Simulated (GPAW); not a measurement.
# CdBr2: G0W0 with GPAW, start to end

Wanted: ground state, empty states, screening and self-energy for CdBr2.

Method: LDA and many-body steps on it, plane waves, in GPAW 26.7.0.

The database entry behind the starting cell has ideal inner coordinates that were not refined, so it need not match the best structure at ambient conditions.

## 1. The structure

The cell holds 3 atoms: 1 Cd and 2 Br. Its edges and angles: a = 3.985 Å, b = 3.985 Å, c = 14.100 Å, α = 90.0°, β = 90.0°, γ = 120.0°. It derives from CdBr2. Vacuum lies along c.

Structure file:

```
Cd Br
1.0
     3.98500    0.00000    0.00000
    -1.99250    3.45111    0.00000
     0.00000    0.00000   14.10000
Cd Br
1 2
Direct
  0.33333 0.66667 0.50000
  0.66667 0.33333 0.61136
  0.00000 0.00000 0.38864
```

## 2. Ground state

This step: GPAW 26.7.0; DFT, LDA, plane waves, PAW.

The ground-state density comes first.

The input, run.py:

```python
import json
import numpy as np
from gpaw.mpi import world
from ase import Atoms
from gpaw import GPAW, PW, FermiDirac

atoms = Atoms(['Cd', 'Br', 'Br'],
    cell=[[3.9850000000, 0.0000000000, 0.0000000000],
      [-1.9925000000, 3.4511112341, 0.0000000000],
      [0.0000000000, 0.0000000000, 14.1000000000]],
    scaled_positions=[[0.3333333333, 0.6666666667, 0.5000000000],
      [0.6666666667, 0.3333333333, 0.6113563830],
      [0.0000000000, 0.0000000000, 0.3886436170]],
    pbc=(True, True, False))
calc = GPAW(mode=PW(450),
    xc='LDA',
    kpts={'size': (9, 9, 1), 'gamma': True},
    occupations=FermiDirac(0.001),
    nbands=-7,
    convergence={'density': 1e-6, 'bands': -3},
    maxiter=100,
    txt='gs.txt')
atoms.calc = calc
res = {'energy': atoms.get_potential_energy(), 'forces': atoms.get_forces(), 'stress': atoms.get_stress()}
kpts = calc.get_ibz_k_points()
res['kpts'] = kpts
res['eigenvalues'] = [calc.get_eigenvalues(kpt=k) for k in range(len(kpts))]
res['n_electrons'] = calc.get_number_of_electrons()
calc.write('gs.gpw')

if world.rank == 0:
    with open('result.json', 'w') as f:
        json.dump(res, f, default=lambda x: x.tolist())
```

The run is started by

```
> mpirun -n 4 gpaw python run.py
```

Numbers of over 12 decimals in the logs are rounded to 6 here.

Log:

```text
__  _  _
 | _ |_)|_||  |
 |__||  | ||/\| - 26.7.0

Input parameters:
  mode=PW(ecut=450.000000),
  convergence={'density': 1e-06, 'bands': -3},
  kpts=MonkhorstPack(size=(9, 9, 1), gamma=True),
  maxiter=100,
  nbands=-7,
  occupations=Occupations(name='fermi-dirac', width=0.001, fixmagmom=False),
  xc=XC(name='LDA')
  [... matrices ...]
Diagonalizing LCAO Hamiltonian
Converting LCAO to pw mode

             Br
         Cd

       Br

Atoms  # Å, Bohr magnetons
|   | symbol |         x |        y |        z |    initial magnetic moments |
| 0 |     Cd | -0.000000 | 2.300741 | 7.050000 | ( 0.0000,  0.0000,  0.0000) |
| 1 |     Br |  1.992500 | 1.150370 | 8.620125 | ( 0.0000,  0.0000,  0.0000) |
| 2 |     Br |  0.000000 | 0.000000 | 5.479875 | ( 0.0000,  0.0000,  0.0000) |

Unit cell  # Å
| periodic |         x |        y |         z |   lengths |     angles |
|      yes |  3.985000 | 0.000000 |  0.000000 |  3.985000 |  90.000000 |
|      yes | -1.992500 | 3.451111 |  0.000000 |  3.985000 |  90.000000 |
|       no |  0.000000 | 0.000000 | 14.100000 | 14.100000 | 120.000000 |

Number of symmetries: 6
Symmetry operations  # r_c * U_cc + t_c -> r_c
|   | kind |            matrix            |
| 0 |  σ   |  1, 1, 0,  0,-1, 0,  0, 0, 1 |
| 1 |  E   |  1, 0, 0,  0, 1, 0,  0, 0, 1 |
| 2 |  C3  |  0, 1, 0, -1,-1, 0,  0, 0, 1 |
| 3 |  σ   |  0,-1, 0, -1, 0, 0,  0, 0, 1 |
| 4 |  σ   | -1, 0, 0,  1, 1, 0,  0, 0, 1 |
| 5 |  C3  | -1,-1, 0,  1, 0, 0,  0, 0, 1 |

BZ-sampling:
  Number of BZ points: 81
  Number of IBZ points: 12

  Monkhorst-Pack size: [9, 9, 1]
  Monkhorst-Pack shift: [0, 0, 0]

K-points  # in reciprocal-cell coordinates
|     |                                coordinates |     weight |
|   0 | (  0.00000000,   0.00000000,   0.00000000) | 0.01234568 |
|   1 | (  0.11111111,   0.00000000,   0.00000000) | 0.07407407 |
|   2 | (  0.22222222,  -0.11111111,   0.00000000) | 0.07407407 |
|   3 | (  0.22222222,   0.00000000,   0.00000000) | 0.07407407 |
|   4 | (  0.33333333,  -0.11111111,   0.00000000) | 0.14814815 |
|   5 | (  0.33333333,   0.00000000,   0.00000000) | 0.07407407 |
|   6 | (  0.33333333,   0.33333333,   0.00000000) | 0.02469136 |
|   7 | (  0.44444444,  -0.22222222,   0.00000000) | 0.07407407 |
|   8 | (  0.44444444,  -0.11111111,   0.00000000) | 0.14814815 |
|   9 | (  0.44444444,   0.00000000,   0.00000000) | 0.07407407 |
| ... |                                            |            |
|  11 | (  0.44444444,   0.44444444,   0.00000000) | 0.07407407 |

Plane wave coefficients: 4221
Cutoff: 450.000000 eV

Spin-components: 1 (collinear spins)
Bands:           20
Projectors:      16
Spin-degeneracy: 2
Datatype:        complex128

  Storage: CPU
  Wave functions: 15_947_520 bytes (3_986_880 per core)
  Projectors: 18_339_648 bytes (4_584_912 per core)
  [... matrices ...]
Parallelization:
  kpt:    4
  domain: 1
  band:   1

Density:
  Valence electrons: 26.0
  Components: 1
  Grid points: [20 20 70]
  Charge: 0.0  # |e|

Potential:
  Grid points: [20 20 70]

species:
  Cd:
    name:    Cadmium
    Z:       48.0
    valence: 12
    core:    36
    charge:  0.0  # [|e|]
    compensation charges:
      type: gauss
      rc: 0.38  # [Å]
      lmax: 2
    cutoffs:
      filter: 2.12  # [Å]
      core: 2.62  # [Å]
    projectors
    | kind |    occ | energy [eV] | rcut [Å] |
    |   5s |  2.000 |      -5.950 |    1.191 |
    |   5p |  0.000 |      -1.328 |    1.228 |
    |   4d | 10.000 |     -11.904 |    1.164 |
    |    s |        |      21.261 |    1.191 |
    |    p |        |      25.883 |    1.228 |
    |    d |        |      15.307 |    1.164 |

    Using partial waves for Cd as LCAO basis

  Br:
    name:    Bromine
    Z:       35.0
    valence: 7
    core:    28
    charge:  0.0  # [|e|]
    compensation charges:
      type: gauss
      rc: 0.35  # [Å]
      lmax: 2
    cutoffs:
      filter: 1.98  # [Å]
      core: 2.38  # [Å]
    projectors
    | kind |    occ | energy [eV] | rcut [Å] |
    |   4s |  2.000 |     -20.306 |    1.111 |
    |   4p |  5.000 |      -8.003 |    1.111 |
    |    s |        |       6.906 |    1.111 |
    |    p |        |      19.208 |    1.111 |
    |    d |        |       0.000 |    1.111 |

    Using partial waves for Br as LCAO basis

Reference energy: -293661.055429  # eV

eigensolver:
  PPCG
  Converge bands: -3
  niter=2

density mixing:
  MSR1-Mixer
  Pratt-step length: 0.05
  Maximum mixing coefficient: 0.75
  Old densities: 10
  SVD Regularization: 0.005
  Good broyden scale: 1.0
  Trust region scale: 1.0
  Backstep threshold: 4.0
  History deletion threshold: 6.0
  Fourier metric: weight=20.0, sigma=0.015

occupation numbers:
  Fermi-Dirac:
    width: 0.0010  # eV

poisson solver:
  ecut: 3600.000000  # eV

xc functional:
  name: None

Initialization done in: 0.886 s

convergence criteria:
- Maximum integral of absolute [dens]ity change: 1e-06 electrons / valence electron
- Maximum [total energy] change in last 3 cyles: 0.0005 eV / valence electron
- Maximum integral of absolute [eigenst]ate change: 4e-08 eV^2 / valence electron
maximum number of iterations: 100

SCF iterations
|iter     |     time |      energy | eigst |  dens |
|iter:   1|  |   -8.721543 | +0.52 |       |
|iter:   2|  |   -8.621197 | -0.20 | -1.29 |
|iter:   3|  |   -8.286123 | -0.85 | -1.33 |
|iter:   4|  |   -8.278369 | -2.39 | -1.85 |
|iter:   5|  |   -8.277444c| -3.26 | -2.40 |
|iter:   6|  |   -8.277431c| -4.46 | -2.99 |
|iter:   7|  |   -8.277431c| -5.33 | -3.75 |
|iter:   8|  |   -8.277431c| -5.98 | -4.29 |
|iter:   9|  |   -8.277431c| -6.89 | -4.76 |
|iter:  10|  |   -8.277431c| -7.67c| -5.50 |
|iter:  11|  |   -8.277431c| -8.26c| -6.02c|

Converged in 11 steps
SCF loop duration: 3.817 s (0.347 s/step)
Energy contributions relative to reference atoms: (reference = -293661.055429)
  [... matrices ...]
Energy contributions:
  Kinetic:          18.395047
  Coulomb:         -16.871195
  Zero:              0.001489
  External:          0.000000
  Xc:               -9.802772
  Entropy:          -0.000000
  Spinorbit:         0.000000
  ----------------------------
  Free energy:      -8.277431
  Extrapolated:     -8.277431

dipole moment: (-8.396888, -13.425491, -0.000054)  # |e|*Ang

Fermi level: -1.642
Eigenvalues  # (at kpt = [0.000, 0.000, 0.000])
| band index |      eig [eV] | occ [0-2] |
|          0 |       -17.222 |     2.000 |
|        ... |               |           |
|          5 |       -10.050 |     2.000 |
|          6 |       -10.050 |     2.000 |
|          7 |        -6.630 |     2.000 |
|          8 |        -4.288 |     2.000 |
|          9 |        -3.940 |     2.000 |
|         10 |        -3.940 |     2.000 |
|         11 |        -3.495 |     2.000 |
|         12 |        -3.495 |     2.000 |
|         13 |        -0.397 |     0.000 |
[...]
|         18 |         4.500 |     0.000 |
|         19 |         5.674 |     0.000 |

Gap: 3.098 eV
Transition (v -> c):
  (s=0, k=0, n=12, [0.00, 0.00, 0.00]) -> (s=0, k=0, n=13, [0.00, 0.00, 0.00])
No difference between direct/indirect transitions
vacuum-level: 3.886  # V

Forces  # eV/Ang
|        x |       y |        z |
| -0.00000 | 0.00000 | -0.00001 |  # Cd   0
| -0.00000 | 0.00000 | -0.36860 |  # Br   1
|  0.00000 | 0.00000 |  0.36859 |  # Br   2

Force computation time: 0.060  # s

Stress tensor  # eV/Ang^3
|         x |         y |         z |
|  0.008895 | -0.000000 | -0.000000 |
| -0.000000 |  0.008895 |  0.000000 |
| -0.000000 |  0.000000 |  0.007464 |

Stress computation time: 0.617  # s

# Writing to gs.gpw (mode='')
  [... matrices ...]
```

Run time: 7.3 s. Hardware: 4 MPI ranks of Arm Neoverse V1, shared host; peak memory 0.73 GiB.

Numbers from this step:

| Quantity | Value |
| --- | --- |
| total energy | -8.277 eV |
| gap | 3.098 eV |
| k of the valence top | 0, 0, 0 |
| k of the conduction bottom | 0, 0, 0 |
| least direct gap | 3.098 eV |

The gap is direct, at Γ.

## 3. Bands along the symmetry lines

The cheap functional maps the bands first; the places of the edges decide which points the dearer methods must see.

The input, run.py:

```python
import json
import numpy as np
from gpaw.mpi import world
from gpaw import GPAW

path = [[0.000000, 0.000000, 0.000000],
    [0.062500, 0.000000, 0.000000],
    [0.125000, 0.000000, 0.000000],
    [0.187500, 0.000000, 0.000000],
    [0.250000, 0.000000, 0.000000],
    [0.312500, 0.000000, 0.000000],
    [0.375000, 0.000000, 0.000000],
    [0.437500, 0.000000, 0.000000],
    [0.500000, 0.000000, 0.000000],
    [0.479167, 0.041667, 0.000000],
    [0.458333, 0.083333, 0.000000],
    [0.437500, 0.125000, 0.000000],
    [0.416667, 0.166667, 0.000000],
    [0.395833, 0.208333, 0.000000],
    [0.375000, 0.250000, 0.000000],
    [0.354167, 0.291667, 0.000000],
    [0.333333, 0.333333, 0.000000],
    [0.291667, 0.291667, 0.000000],
    [0.250000, 0.250000, 0.000000],
    [0.208333, 0.208333, 0.000000],
    [0.166667, 0.166667, 0.000000],
    [0.125000, 0.125000, 0.000000],
    [0.083333, 0.083333, 0.000000],
    [0.041667, 0.041667, 0.000000],
    [0.000000, 0.000000, 0.000000]]
calc = GPAW('gs.gpw').fixed_density(kpts=path,
    symmetry='off',
    nbands=23,
    convergence={'bands': 19},
    txt='bands.txt')
res = {}
kpts = calc.get_ibz_k_points()
res['kpts'] = kpts
res['eigenvalues'] = [calc.get_eigenvalues(kpt=k) for k in range(len(kpts))]
res['n_electrons'] = calc.get_number_of_electrons()

if world.rank == 0:
    with open('result.json', 'w') as f:
        json.dump(res, f, default=lambda x: x.tolist())
```

The run is started by

```
> mpirun -n 4 gpaw python run.py
```

Log:

```text
Diagonalizing LCAO Hamiltonian
Converting LCAO to pw mode
convergence criteria:
- Maximum integral of absolute [eigenst]ate change: 4e-08 eV^2 / valence electron
maximum number of iterations: 100

SCF iterations
|iter     |     time |      energy | eigst |  dens |
|iter:   1|  |             | +1.45 |       |
|iter:   2|  |             | +0.31 |       |
|iter:   3|  |             | -0.61 |       |
[...]
|iter:   8|  |             | -6.39 |       |
|iter:   9|  |             | -7.28 |       |
|iter:  10|  |             | -7.94c|       |
SCF steps: 10
  __  _  _
 | _ |_)|_||  |
 |__||  | ||/\| - 26.7.0

Input parameters:
  mode=PW(ecut=450.000000),
  convergence={'bands': 19},
  gpts=array([20, 20, 70]),
  kpts=KPoints(kpts=array([[0.      , 0.      , 0.      ],
         [0.0625  , 0.      , 0.      ],
         [0.125   , 0.      , 0.      ],
         [0.1875  , 0.      , 0.      ],
[...]
[0.479167, 0.041667, 0.      ],
         [0.458333, 0.083333, 0.      ],
[...]
[0.416667, 0.166667, 0.      ],
[...]
[0.25    , 0.25    , 0.      ],
[...]
[0.125   , 0.125   , 0.      ],
         [0.083333, 0.083333, 0.      ],
         [0.041667, 0.041667, 0.      ],
         [0.      , 0.      , 0.      ]])),
  maxiter=100,
  nbands=23,
  occupations=Occupations(name='fermi-dirac', width=0.001, fixmagmom=False),
  parallel={},
  symmetry=Symmetry(point_group=False, time_reversal=False),
  xc=XC(name='LDA')
  [... matrices ...]
timing:  # [seconds]
  Total: 0.026  # ━━━━━━━━━━━━━━━━━━━━━━━━━━━━━━━━━━━━━━━━━━━━━━━━━━━━━━━━━━━
```

Wall time 10 s (4 MPI ranks); peak memory 0.82 GiB; 41 s of CPU time.

Numbers from this step:

| Item | Value |
| --- | --- |
| gap | 3.098 eV |
| k of the valence top | 0, 0, 0 |
| k of the conduction bottom | 0, 0, 0 |
| least direct gap | 3.098 eV |

The gap is 3.098 eV, as in the run before at this level.

The electronic bands at the labelled points (eV, zero at the top of the highest filled band):

| point | band 10 | band 11 | band 12 | band 13 | band 14 | band 15 | band 16 | band 17 |
| --- | --- | --- | --- | --- | --- | --- | --- | --- |
| Γ | -0.45 | -0.45 | 0.00 | 0.00 | 3.10 | 5.09 | 6.99 | 7.33 |
| halfway | -1.10 | -0.94 | -0.52 | -0.07 | 4.04 | 5.97 | 7.32 | 7.70 |
| M | -1.44 | -1.38 | -0.31 | -0.14 | 3.60 | 5.90 | 7.96 | 7.96 |
| halfway | -1.81 | -1.52 | -0.45 | -0.31 | 3.99 | 6.61 | 7.75 | 8.28 |
| K | -2.22 | -1.92 | -0.45 | -0.45 | 4.25 | 7.30 | 7.31 | 8.92 |
| halfway | -1.60 | -0.87 | -0.46 | -0.31 | 4.20 | 6.66 | 6.92 | 7.77 |
| Γ | -0.45 | -0.45 | 0.00 | 0.00 | 3.10 | 5.09 | 6.99 | 7.33 |

## 4. Empty states on the mesh, 9×9×1 mesh, 325 bands

The sums over transitions need many empty states on a uniform mesh; this step solves for them.

The input, run.py:

```python
import json
import numpy as np
from gpaw.mpi import world
from gpaw import GPAW

calc = GPAW('gs.gpw').fixed_density(kpts={'size': (9, 9, 1), 'gamma': True},
    parallel={'domain': 1, 'band': 1},
    txt='nscf.txt')
calc.diagonalize_full_hamiltonian(nbands=325)
calc.write('full.gpw', mode='all')
res = {}
kpts = calc.get_ibz_k_points()
res['kpts'] = kpts
res['eigenvalues'] = [calc.get_eigenvalues(kpt=k) for k in range(len(kpts))]
res['n_electrons'] = calc.get_number_of_electrons()

if world.rank == 0:
    with open('result.json', 'w') as f:
        json.dump(res, f, default=lambda x: x.tolist())
```

The run is started by

```
> mpirun -n 4 gpaw python run.py
```

Log:

```text
Diagonalizing LCAO Hamiltonian
Converting LCAO to pw mode
convergence criteria:
- Maximum integral of absolute [eigenst]ate change: 4e-08 eV^2 / valence electron
maximum number of iterations: 100

SCF iterations
|iter     |     time |      energy | eigst |  dens |
|iter:   1|  |             | +0.43 |       |
|iter:   2|  |             | -0.57 |       |
|iter:   3|  |             | -0.84 |       |
[...]
|iter:  10|  |             | -6.70 |       |
|iter:  11|  |             | -7.20 |       |
|iter:  12|  |             | -7.74c|       |
SCF steps: 12
  __  _  _
 | _ |_)|_||  |
 |__||  | ||/\| - 26.7.0

Input parameters:
  mode=PW(ecut=450.000000),
  convergence={'density': 1e-06, 'bands': -3},
  gpts=array([20, 20, 70]),
  kpts=MonkhorstPack(size=(9, 9, 1), gamma=True),
  maxiter=100,
  nbands=20,
  occupations=Occupations(name='fermi-dirac', width=0.001, fixmagmom=False),
  parallel={'domain': 1, 'band': 1},
  xc=XC(name='LDA')
Matrix size: 4181x4181
# Writing to full.gpw (mode='all')
  [... matrices ...]

timing:  # [seconds]
  Total: 203.587  # ━━━━━━━━━━━━━━━━━━━━━━━━━━━━━━━━━━━━━━━━━━━━━━━━━━━━━━━━━
```

Elapsed: 3.5 min, on 4 MPI ranks; peak memory 6.7 GiB.

This step gave:

```yaml
gap: 3.098 eV
k_of_the_valence_top: 0, 0, 0
k_of_the_conduction_bottom: 0, 0, 0
least_direct_gap: 3.098 eV
k_points_computed: 12
lowest_point_of_the_top_converged_band_above_the_valence_top: 80.0814 eV
```

On this mesh the gap is 3.098 eV.

(Part 1 of 2 ends here.)

[Paths, hosts, dates, memory and timing lines, banners, echoed tables and standing remarks are left out of the program output.]

[Logs are printed without paths, hosts, clocks, repeated set-up lines and the standing remarks that a program may print on its own settings, such as how far it seeks lower states.]

[Runs of the session that timed out or met a known fault of the program may be left out.]

[Hosts, paths, dates, database ids (printed as entryN), source tags and the programs' standing remarks are cut or masked in the printed files.]
